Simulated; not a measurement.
# BeSe (F-43m): phonons against volume, part 3 of 4

Wanted: mode Grüneisen parameters of BeSe and a free-energy fit over volumes.

Measurements to reproduce:
- bulk modulus 92 GPa near room temperature (given in “High-Throughput Prediction of Finite-Temperature Properties using the Quasi-Harmonic Approximation”, 2016, arXiv:1603.06924)

DFT PBE, scalar-relativistic, plane waves, PAW.

So far, highest frequency (cm⁻¹): step 5 (phonons, V/V0 1) 597.

The database entry behind the starting cell differs from later determinations by our own check (about 1.3 % short), so it need not match the best structure at ambient conditions.

**9. Lattice dynamics at this volume, V/V0 0.985**

The same q-mesh and k-mesh are kept at every volume, so that much of their error can cancel in the differences.

input.yaml

```yaml
crystal:
  lattice:
    - [0.0, 2.5758251503, 2.5758251503]
    - [2.5758251503, 0.0, 2.5758251503]
    - [2.5758251503, 2.5758251503, 0.0]
  atoms:
    - { symbol: Be, position: [0.0, 0.0, 0.0] }
    - { symbol: Se, position: [0.25, 0.25, 0.25] }
kpoints:
  mp_grid: { grid: [8, 8, 8] }
hamiltonian:
  xc: pbe
scf:
  occupations: { method: fixed }
output:
  eigenvalues: true
phonons:
  method: dfpt
  dielectric: true
  rigid_motions: translations
  qmesh: [4, 4, 4]
  temperatures: { t_max: 1000, t_step: 50 }
  qpath:
    path:
      - [[0.0, 0.0, 0.0], [-0.5, -0.5, 0.0], [-0.375, -0.375, 0.25]]
      - [[-0.375, 0.0, 0.375], [0.0, 0.0, 0.0], [0.0, 0.0, 0.5], [-0.5, -0.25, 0.25], [-0.5, -0.5, 0.0]]
    npoints: 10
```

Launch:

```console
$ dft run input.yaml --threads 2 --pin off --max-ram 5120MiB --backend cpu --events-out ev --progress --plain --runs-dir out
```

Numbers of over 12 decimals in the logs are rounded to 6 here.

The log of the run:

```text
[...]
Crystal: 2 atoms, lattice volume = 34.181 Å³
Basis set: ecut = 420 eV, 645 PW (Γ), exchange–correlation on 50×50×50 points (8 copies of the dense FFT grid, shifted against one another)
Bands: 13, of which v1, the nominal top of the filled ones, is band 9 counted from 1 (8 counted from 0)
Symmetry: 24 space group operations
k-points: 95 of 512 (irreducible under 4 space group operations, time reversal used)
[...]
optical modes at Γ + LO–TO along q̂ = [0.0000, 1.0000, 0.0000]:
      ω (cm⁻¹)  modes    IR ((D/Å)²/amu)
        502.21      2            13.6681
        568.37      1             6.8340
  optical modes at Γ + LO–TO along q̂ = [0.0000, 0.0000, 1.0000]:
      ω (cm⁻¹)  modes    IR ((D/Å)²/amu)
        502.21      2            13.6681
        568.37      1             6.8340
--- Phonons (arbitrary-q DFPT): 8 irreducible q on the 4×4×4 mesh ---
[...]
interpolated dispersion: 63 rows × 6 modes
[...]
[key lines of the parts left out:]
SCF converged after 8 iterations
Free energy (F): -5563.435377 eV
Fermi energy:    6.917259 eV
```

Wall time 2.2 min (2 threads of Arm Neoverse V2, shared host); peak memory 0.79 GiB; 3.9 min of CPU time.

LO-TO term included. Phonon branches along the path, in cm⁻¹:

| point | branch 1 | branch 2 | branch 3 | branch 4 | branch 5 | branch 6 |
| --- | --- | --- | --- | --- | --- | --- |
| Γ | 0 | 0 | 0 | 502 | 502 | 568 |
| halfway | 107 | 107 | 160 | 472 | 472 | 584 |
| X | 140 | 140 | 220 | 454 | 454 | 606 |
| halfway | 139 | 154 | 216 | 456 | 457 | 590 |
| U | 135 | 178 | 204 | 462 | 463 | 559 |
| jump to K | 135 | 178 | 204 | 462 | 463 | 559 |
| halfway | 91 | 126 | 164 | 488 | 492 | 548 |
| Γ | 0 | 0 | 0 | 502 | 502 | 568 |
| halfway | 78 | 78 | 158 | 491 | 491 | 565 |
| L | 100 | 100 | 220 | 488 | 488 | 562 |
| halfway | 126 | 153 | 208 | 469 | 489 | 537 |
| W | 163 | 174 | 195 | 456 | 490 | 528 |
| halfway | 152 | 154 | 212 | 455 | 464 | 576 |
| X | 140 | 140 | 220 | 454 | 454 | 606 |

The phonon branches as a text plot (rows in cm⁻¹):

```
    593 |      *********                                      ***
    568 |******         ***      ******************          *
    542 |                  ******                  ******  **
    517 |                                                **
    492 |******              *******************************
    467 |      ****************                      ************
    442 |
    416 |
    391 |
    366 |
    341 |
    315 |
    290 |
    265 |
    240 |
    214 |         *********                    *********    *****
    189 |       **        ******             **         ****
    164 |      *       ***  *** *           *         ********
    139 |    **  ***********   * *         *         ****     ***
    114 |   *  **           ********      *       ****
     88 |    **                 * ***       ******
     63 |  **                    ****    ***
     38 | **                        **  **
     13 |**                          ****
         Γ           X  U|K            Γ         L        W     X
```

No mode is imaginary beyond numerical noise at the solved wavevectors. The highest zone-centre mode (no LO–TO term) moved by +2.1 % for a volume change of -1.5 %.

**10. Single point at a scaled cell, V/V0 1.03**

Symmetry fixes every atom, so a single point at the scaled cell gives the energy and pressure of this member.

The cell differs from the one that the last finished run ended in (a 3.643 → 3.697 Å, b 3.643 → 3.697 Å, c 3.643 → 3.697 Å).

input.yaml, the sections that differ from step 9:

```yaml
crystal:
  lattice:
    - [0.0, 2.6144682816, 2.6144682816]
    - [2.6144682816, 0.0, 2.6144682816]
    - [2.6144682816, 2.6144682816, 0.0]
  atoms:
    - { symbol: Be, position: [0.0, 0.0, 0.0] }
    - { symbol: Se, position: [0.25, 0.25, 0.25] }
output:
  forces: true
  stress: true
  eigenvalues: true
# kpoints, hamiltonian, scf: as in step 9
# phonons: removed
```

The log of the run:

```text
[...]
Crystal: 2 atoms, lattice volume = 35.742 Å³
Basis set: ecut = 420 eV, 725 PW (Γ), exchange–correlation on 50×50×50 points (8 copies of the dense FFT grid, shifted against one another)
Bands: 13, of which v1, the nominal top of the filled ones, is band 9 counted from 1 (8 counted from 0)
Symmetry: 24 space group operations
[...]
k-points: 29 of 512 (time reversal used)
[...]
--- Band table (eV; the first three rows and the last of 29) ---
  k-point 0: bands = [... 5 lower, -7.1442, 6.3487, 6.3487, 6.3487, 10.3594, 11.3729, 11.3729, 11.3729]
  k-point 1: bands = [... 5 lower, -7.0022, 5.0950, 6.1547, 6.1547, 10.7273, 11.6997, 11.6997, 12.2805]
  k-point 2: bands = [... 5 lower, -6.6187, 3.1134, 5.7690, 5.7690, 10.6768, 12.2246, 12.2246, 14.3650]
  k-point 28: bands = [... 5 lower, -5.4778, 2.1387, 2.7980, 3.2851, 12.4503, 13.3121, 13.7302, 14.0945]
[key lines of the parts left out:]
SCF converged after 6 iterations
Free energy (F): -5563.430346 eV
Fermi energy:    6.348655 eV
P = ⅓ Tr σ = -2.0899 GPa (-20.899 kbar)
```

It took 1 s on 2 threads; peak memory 0.28 GiB; 1.6 s of CPU time.

The run ends at a pressure of -2.09 GPa.

**11. Lattice dynamics at this volume, V/V0 1.03**

The same q-mesh and k-mesh are kept at every volume, so that much of their error can cancel in the differences.

input.yaml, the sections that differ from step 10:

```yaml
output:
  eigenvalues: true
phonons:
  method: dfpt
  dielectric: true
  rigid_motions: translations
  qmesh: [4, 4, 4]
  temperatures: { t_max: 1000, t_step: 50 }
  qpath:
    path:
      - [[0.0, 0.0, 0.0], [-0.5, -0.5, 0.0], [-0.375, -0.375, 0.25]]
      - [[-0.375, 0.0, 0.375], [0.0, 0.0, 0.0], [0.0, 0.0, 0.5], [-0.5, -0.25, 0.25], [-0.5, -0.5, 0.0]]
    npoints: 10
# crystal, kpoints, hamiltonian, scf: as in step 10
```

The log of the run:

```text
[...]
Crystal: 2 atoms, lattice volume = 35.742 Å³
Basis set: ecut = 420 eV, 725 PW (Γ), exchange–correlation on 50×50×50 points (8 copies of the dense FFT grid, shifted against one another)
Bands: 13, of which v1, the nominal top of the filled ones, is band 9 counted from 1 (8 counted from 0)
Symmetry: 24 space group operations
k-points: 95 of 512 (irreducible under 4 space group operations, time reversal used)
[...]
optical modes at Γ + LO–TO along q̂ = [0.0000, 1.0000, 0.0000]:
      ω (cm⁻¹)  modes    IR ((D/Å)²/amu)
        471.32      2            14.7866
        544.05      1             7.3933
  optical modes at Γ + LO–TO along q̂ = [0.0000, 0.0000, 1.0000]:
      ω (cm⁻¹)  modes    IR ((D/Å)²/amu)
        471.32      2            14.7866
        544.05      1             7.3933
--- Phonons (arbitrary-q DFPT): 8 irreducible q on the 4×4×4 mesh ---
[...]
interpolated dispersion: 63 rows × 6 modes
[...]
[key lines of the parts left out:]
SCF converged after 9 iterations
Free energy (F): -5563.430346 eV
Fermi energy:    6.348767 eV
```

The job ended after 2.3 min (2 threads; peak memory 0.82 GiB; 4.2 min of CPU time).

LO-TO term included. The phonon branches at the labelled points (cm⁻¹):

| point | branch 1 | branch 2 | branch 3 | branch 4 | branch 5 | branch 6 |
| --- | --- | --- | --- | --- | --- | --- |
| Γ | 0 | 0 | 0 | 471 | 471 | 544 |
| halfway | 106 | 106 | 152 | 438 | 438 | 559 |
| X | 141 | 141 | 210 | 417 | 417 | 580 |
| halfway | 140 | 153 | 206 | 419 | 420 | 564 |
| U | 135 | 175 | 195 | 425 | 427 | 533 |
| jump to K | 135 | 175 | 195 | 425 | 427 | 533 |
| halfway | 90 | 122 | 157 | 455 | 459 | 522 |
| Γ | 0 | 0 | 0 | 471 | 471 | 544 |
| halfway | 77 | 77 | 150 | 459 | 459 | 539 |
| L | 101 | 101 | 210 | 454 | 454 | 534 |
| halfway | 126 | 149 | 200 | 433 | 454 | 511 |
| W | 161 | 172 | 186 | 418 | 454 | 502 |
| halfway | 151 | 153 | 202 | 418 | 427 | 549 |
| X | 141 | 141 | 210 | 417 | 417 | 580 |

The phonon branches as a text plot (rows in cm⁻¹):

```
    567 |      *********                                      ***
    543 |******         ***      ******************          *
    519 |                  ******                  *****    *
    495 |                                               ****
    471 |***                    *************
    447 |   ****            *****            ****************
    423 |       ************                          ***********
    398 |
    374 |
    350 |
    326 |
    302 |
    278 |
    254 |
    229 |
    205 |         *********                    *********    *****
    181 |       **       *******             **         ****
    157 |      *       **    ** *           *         *********
    133 |    **  ************  ***         *        *****      **
    109 |   *  **            *** ***      *    *******
     85 |    **                 *****       ***
     60 |  **                     ***    ***
     36 | **                        **  **
     12 |**                          ****
         Γ           X  U|K            Γ         L        W     X
```

No mode is imaginary beyond numerical noise at the solved wavevectors. The highest zone-centre mode (no LO–TO term) moved by -4.1 % for a volume change of +3.0 %.

**12. Single point at a scaled cell, V/V0 0.97**

Symmetry fixes every atom, so a single point at the scaled cell gives the energy and pressure of this member.

The cell differs from the one that the last finished run ended in (a 3.697 → 3.624 Å, b 3.697 → 3.624 Å, c 3.697 → 3.624 Å).

input.yaml, the sections that differ from step 11:

```yaml
crystal:
  lattice:
    - [0.0, 2.5626829566, 2.5626829566]
    - [2.5626829566, 0.0, 2.5626829566]
    - [2.5626829566, 2.5626829566, 0.0]
  atoms:
    - { symbol: Be, position: [0.0, 0.0, 0.0] }
    - { symbol: Se, position: [0.25, 0.25, 0.25] }
output:
  forces: true
  stress: true
  eigenvalues: true
# kpoints, hamiltonian, scf: as in step 11
# phonons: removed
```

The log of the run:

```text
[...]
Crystal: 2 atoms, lattice volume = 33.660 Å³
Basis set: ecut = 420 eV, 645 PW (Γ), exchange–correlation on 50×50×50 points (8 copies of the dense FFT grid, shifted against one another)
Bands: 13, of which v1, the nominal top of the filled ones, is band 9 counted from 1 (8 counted from 0)
Symmetry: 24 space group operations
[...]
k-points: 29 of 512 (time reversal used)
[...]
--- Band table (eV; the first three rows and the last of 29) ---
  k-point 0: bands = [... 5 lower, -6.7527, 7.1187, 7.1187, 7.1187, 11.5665, 12.1397, 12.1397, 12.1397]
  k-point 1: bands = [... 5 lower, -6.5969, 5.7946, 6.9043, 6.9043, 11.7356, 12.4939, 12.4939, 13.3230]
  k-point 2: bands = [... 5 lower, -6.1725, 3.6819, 6.4839, 6.4839, 11.6435, 13.0459, 13.0459, 15.5366]
  k-point 28: bands = [... 5 lower, -4.8781, 2.6697, 3.2595, 3.7769, 13.2827, 14.2932, 14.5093, 15.2120]
[key lines of the parts left out:]
SCF converged after 6 iterations
Free energy (F): -5563.429534 eV
Fermi energy:    7.118695 eV
P = ⅓ Tr σ = 2.4367 GPa (24.367 kbar)
```

It took 1.1 s on 2 threads; peak memory 0.28 GiB; 1.4 s of CPU time.

The run ends at a pressure of 2.44 GPa.

**13. Phonons, V/V0 0.97**

The same q-mesh and k-mesh are kept at every volume, so that much of their error can cancel in the differences.

input.yaml, the sections that differ from step 12:

```yaml
output:
  eigenvalues: true
phonons:
  method: dfpt
  dielectric: true
  rigid_motions: translations
  qmesh: [4, 4, 4]
  temperatures: { t_max: 1000, t_step: 50 }
  qpath:
    path:
      - [[0.0, 0.0, 0.0], [-0.5, -0.5, 0.0], [-0.375, -0.375, 0.25]]
      - [[-0.375, 0.0, 0.375], [0.0, 0.0, 0.0], [0.0, 0.0, 0.5], [-0.5, -0.25, 0.25], [-0.5, -0.5, 0.0]]
    npoints: 10
# crystal, kpoints, hamiltonian, scf: as in step 12
```

The log of the run:

```text
[...]
Crystal: 2 atoms, lattice volume = 33.660 Å³
Basis set: ecut = 420 eV, 645 PW (Γ), exchange–correlation on 50×50×50 points (8 copies of the dense FFT grid, shifted against one another)
Bands: 13, of which v1, the nominal top of the filled ones, is band 9 counted from 1 (8 counted from 0)
Symmetry: 24 space group operations
k-points: 95 of 512 (irreducible under 4 space group operations, time reversal used)
[...]
optical modes at Γ + LO–TO along q̂ = [0.0000, 1.0000, 0.0000]:
      ω (cm⁻¹)  modes    IR ((D/Å)²/amu)
        513.04      2            13.2855
        576.98      1             6.6428
  optical modes at Γ + LO–TO along q̂ = [0.0000, 0.0000, 1.0000]:
      ω (cm⁻¹)  modes    IR ((D/Å)²/amu)
        513.04      2            13.2855
        576.98      1             6.6428
--- Phonons (arbitrary-q DFPT): 8 irreducible q on the 4×4×4 mesh ---
[...]
interpolated dispersion: 63 rows × 6 modes
[...]
[key lines of the parts left out:]
SCF converged after 7 iterations
Free energy (F): -5563.429534 eV
Fermi energy:    7.118739 eV
```

The job ended after 2.1 min (2 threads; peak memory 0.79 GiB; 4 min of CPU time).

LO-TO term included. Phonon branches along the path, in cm⁻¹:

| point | branch 1 | branch 2 | branch 3 | branch 4 | branch 5 | branch 6 |
| --- | --- | --- | --- | --- | --- | --- |
| Γ | 0 | 0 | 0 | 513 | 513 | 577 |
| halfway | 108 | 108 | 162 | 484 | 484 | 593 |
| X | 140 | 140 | 224 | 467 | 467 | 615 |
| halfway | 139 | 154 | 220 | 469 | 470 | 600 |
| U | 135 | 179 | 208 | 475 | 476 | 569 |
| jump to K | 135 | 179 | 208 | 475 | 476 | 569 |
| halfway | 91 | 127 | 167 | 499 | 504 | 558 |
| Γ | 0 | 0 | 0 | 513 | 513 | 577 |
| halfway | 78 | 78 | 160 | 502 | 502 | 574 |
| L | 100 | 100 | 223 | 500 | 500 | 572 |
| halfway | 126 | 154 | 211 | 481 | 502 | 546 |
| W | 164 | 175 | 199 | 468 | 503 | 537 |
| halfway | 152 | 154 | 215 | 468 | 476 | 585 |
| X | 140 | 140 | 224 | 467 | 467 | 615 |

The phonon branches as a text plot (rows in cm⁻¹):

```
    602 |      *********                                      ***
    576 |******         ***      *******************         *
    551 |                  ******                   *****  **
    525 |*                           ****                **
    499 | *****             **********   ********************
    474 |      **************                         ***********
    448 |
    423 |
    397 |
    371 |
    346 |
    320 |
    294 |
    269 |
    243 |
    218 |         *********                    *********    *****
    192 |       **         *****             **         ****
    166 |      *       **** *** *           *         ********
    141 |    **  ***********   * *         *         * **     ***
    115 |   *  **           ********      *       *****
     90 |    **                 * ***       *******
     64 |  **                    ****    * *
     38 | **                        **  ***
     13 |**                          ****
         Γ           X  U|K            Γ         L        W     X
```

No mode is imaginary beyond numerical noise at the solved wavevectors. The highest zone-centre mode (no LO–TO term) moved by +4.4 % for a volume change of -3.0 %.

**14. A cell at another volume, V/V0 1.05**

Symmetry fixes every atom, so a single point at the scaled cell gives the energy and pressure of this member.

The cell differs from the one that the last finished run ended in (a 3.624 → 3.721 Å, b 3.624 → 3.721 Å, c 3.624 → 3.721 Å).

input.yaml, the sections that differ from step 13:

```yaml
crystal:
  lattice:
    - [0.0, 2.6312820446, 2.6312820446]
    - [2.6312820446, 0.0, 2.6312820446]
    - [2.6312820446, 2.6312820446, 0.0]
  atoms:
    - { symbol: Be, position: [0.0, 0.0, 0.0] }
    - { symbol: Se, position: [0.25, 0.25, 0.25] }
output:
  forces: true
  stress: true
  eigenvalues: true
# kpoints, hamiltonian, scf: as in step 13
# phonons: removed
```

The log of the run:

```text
[...]
Crystal: 2 atoms, lattice volume = 36.436 Å³
Basis set: ecut = 420 eV, 725 PW (Γ), exchange–correlation on 50×50×50 points (8 copies of the dense FFT grid, shifted against one another)
Bands: 13, of which v1, the nominal top of the filled ones, is band 9 counted from 1 (8 counted from 0)
Symmetry: 24 space group operations
[...]
k-points: 29 of 512 (time reversal used)
[...]
--- Band table (eV; the first three rows and the last of 29) ---
  k-point 0: bands = [... 5 lower, -7.2662, 6.1120, 6.1120, 6.1120, 9.9877, 11.1347, 11.1347, 11.1347]
  k-point 1: bands = [... 5 lower, -7.1286, 4.8796, 5.9242, 5.9242, 10.4053, 11.4531, 11.4531, 11.9694]
  k-point 2: bands = [... 5 lower, -6.7577, 2.9386, 5.5490, 5.5490, 10.3756, 11.9694, 11.9694, 14.0036]
  k-point 28: bands = [... 5 lower, -5.6629, 1.9757, 2.6555, 3.1330, 12.1926, 13.0073, 13.4882, 13.7455]
[key lines of the parts left out:]
SCF converged after 6 iterations
Free energy (F): -5563.418565 eV
Fermi energy:    6.112016 eV
P = ⅓ Tr σ = -3.3274 GPa (-33.274 kbar)
```

It took 1.1 s on 2 threads; peak memory 0.28 GiB; 1.6 s of CPU time.

The run ends at a pressure of -3.33 GPa.

(Part 3 of 4 ends here.)

[Logs are printed without paths, hosts, clocks, repeated set-up lines and the standing remarks that a program may print on its own settings, such as how far it seeks lower states.]

[Hosts, paths, dates, database ids (printed as entryN), source tags and the programs' standing remarks are cut or masked in the printed files.]

[A step with changed settings may run another functional than the one named; its input shows which.]

[Of the runs on displaced cells, only some may be shown.]
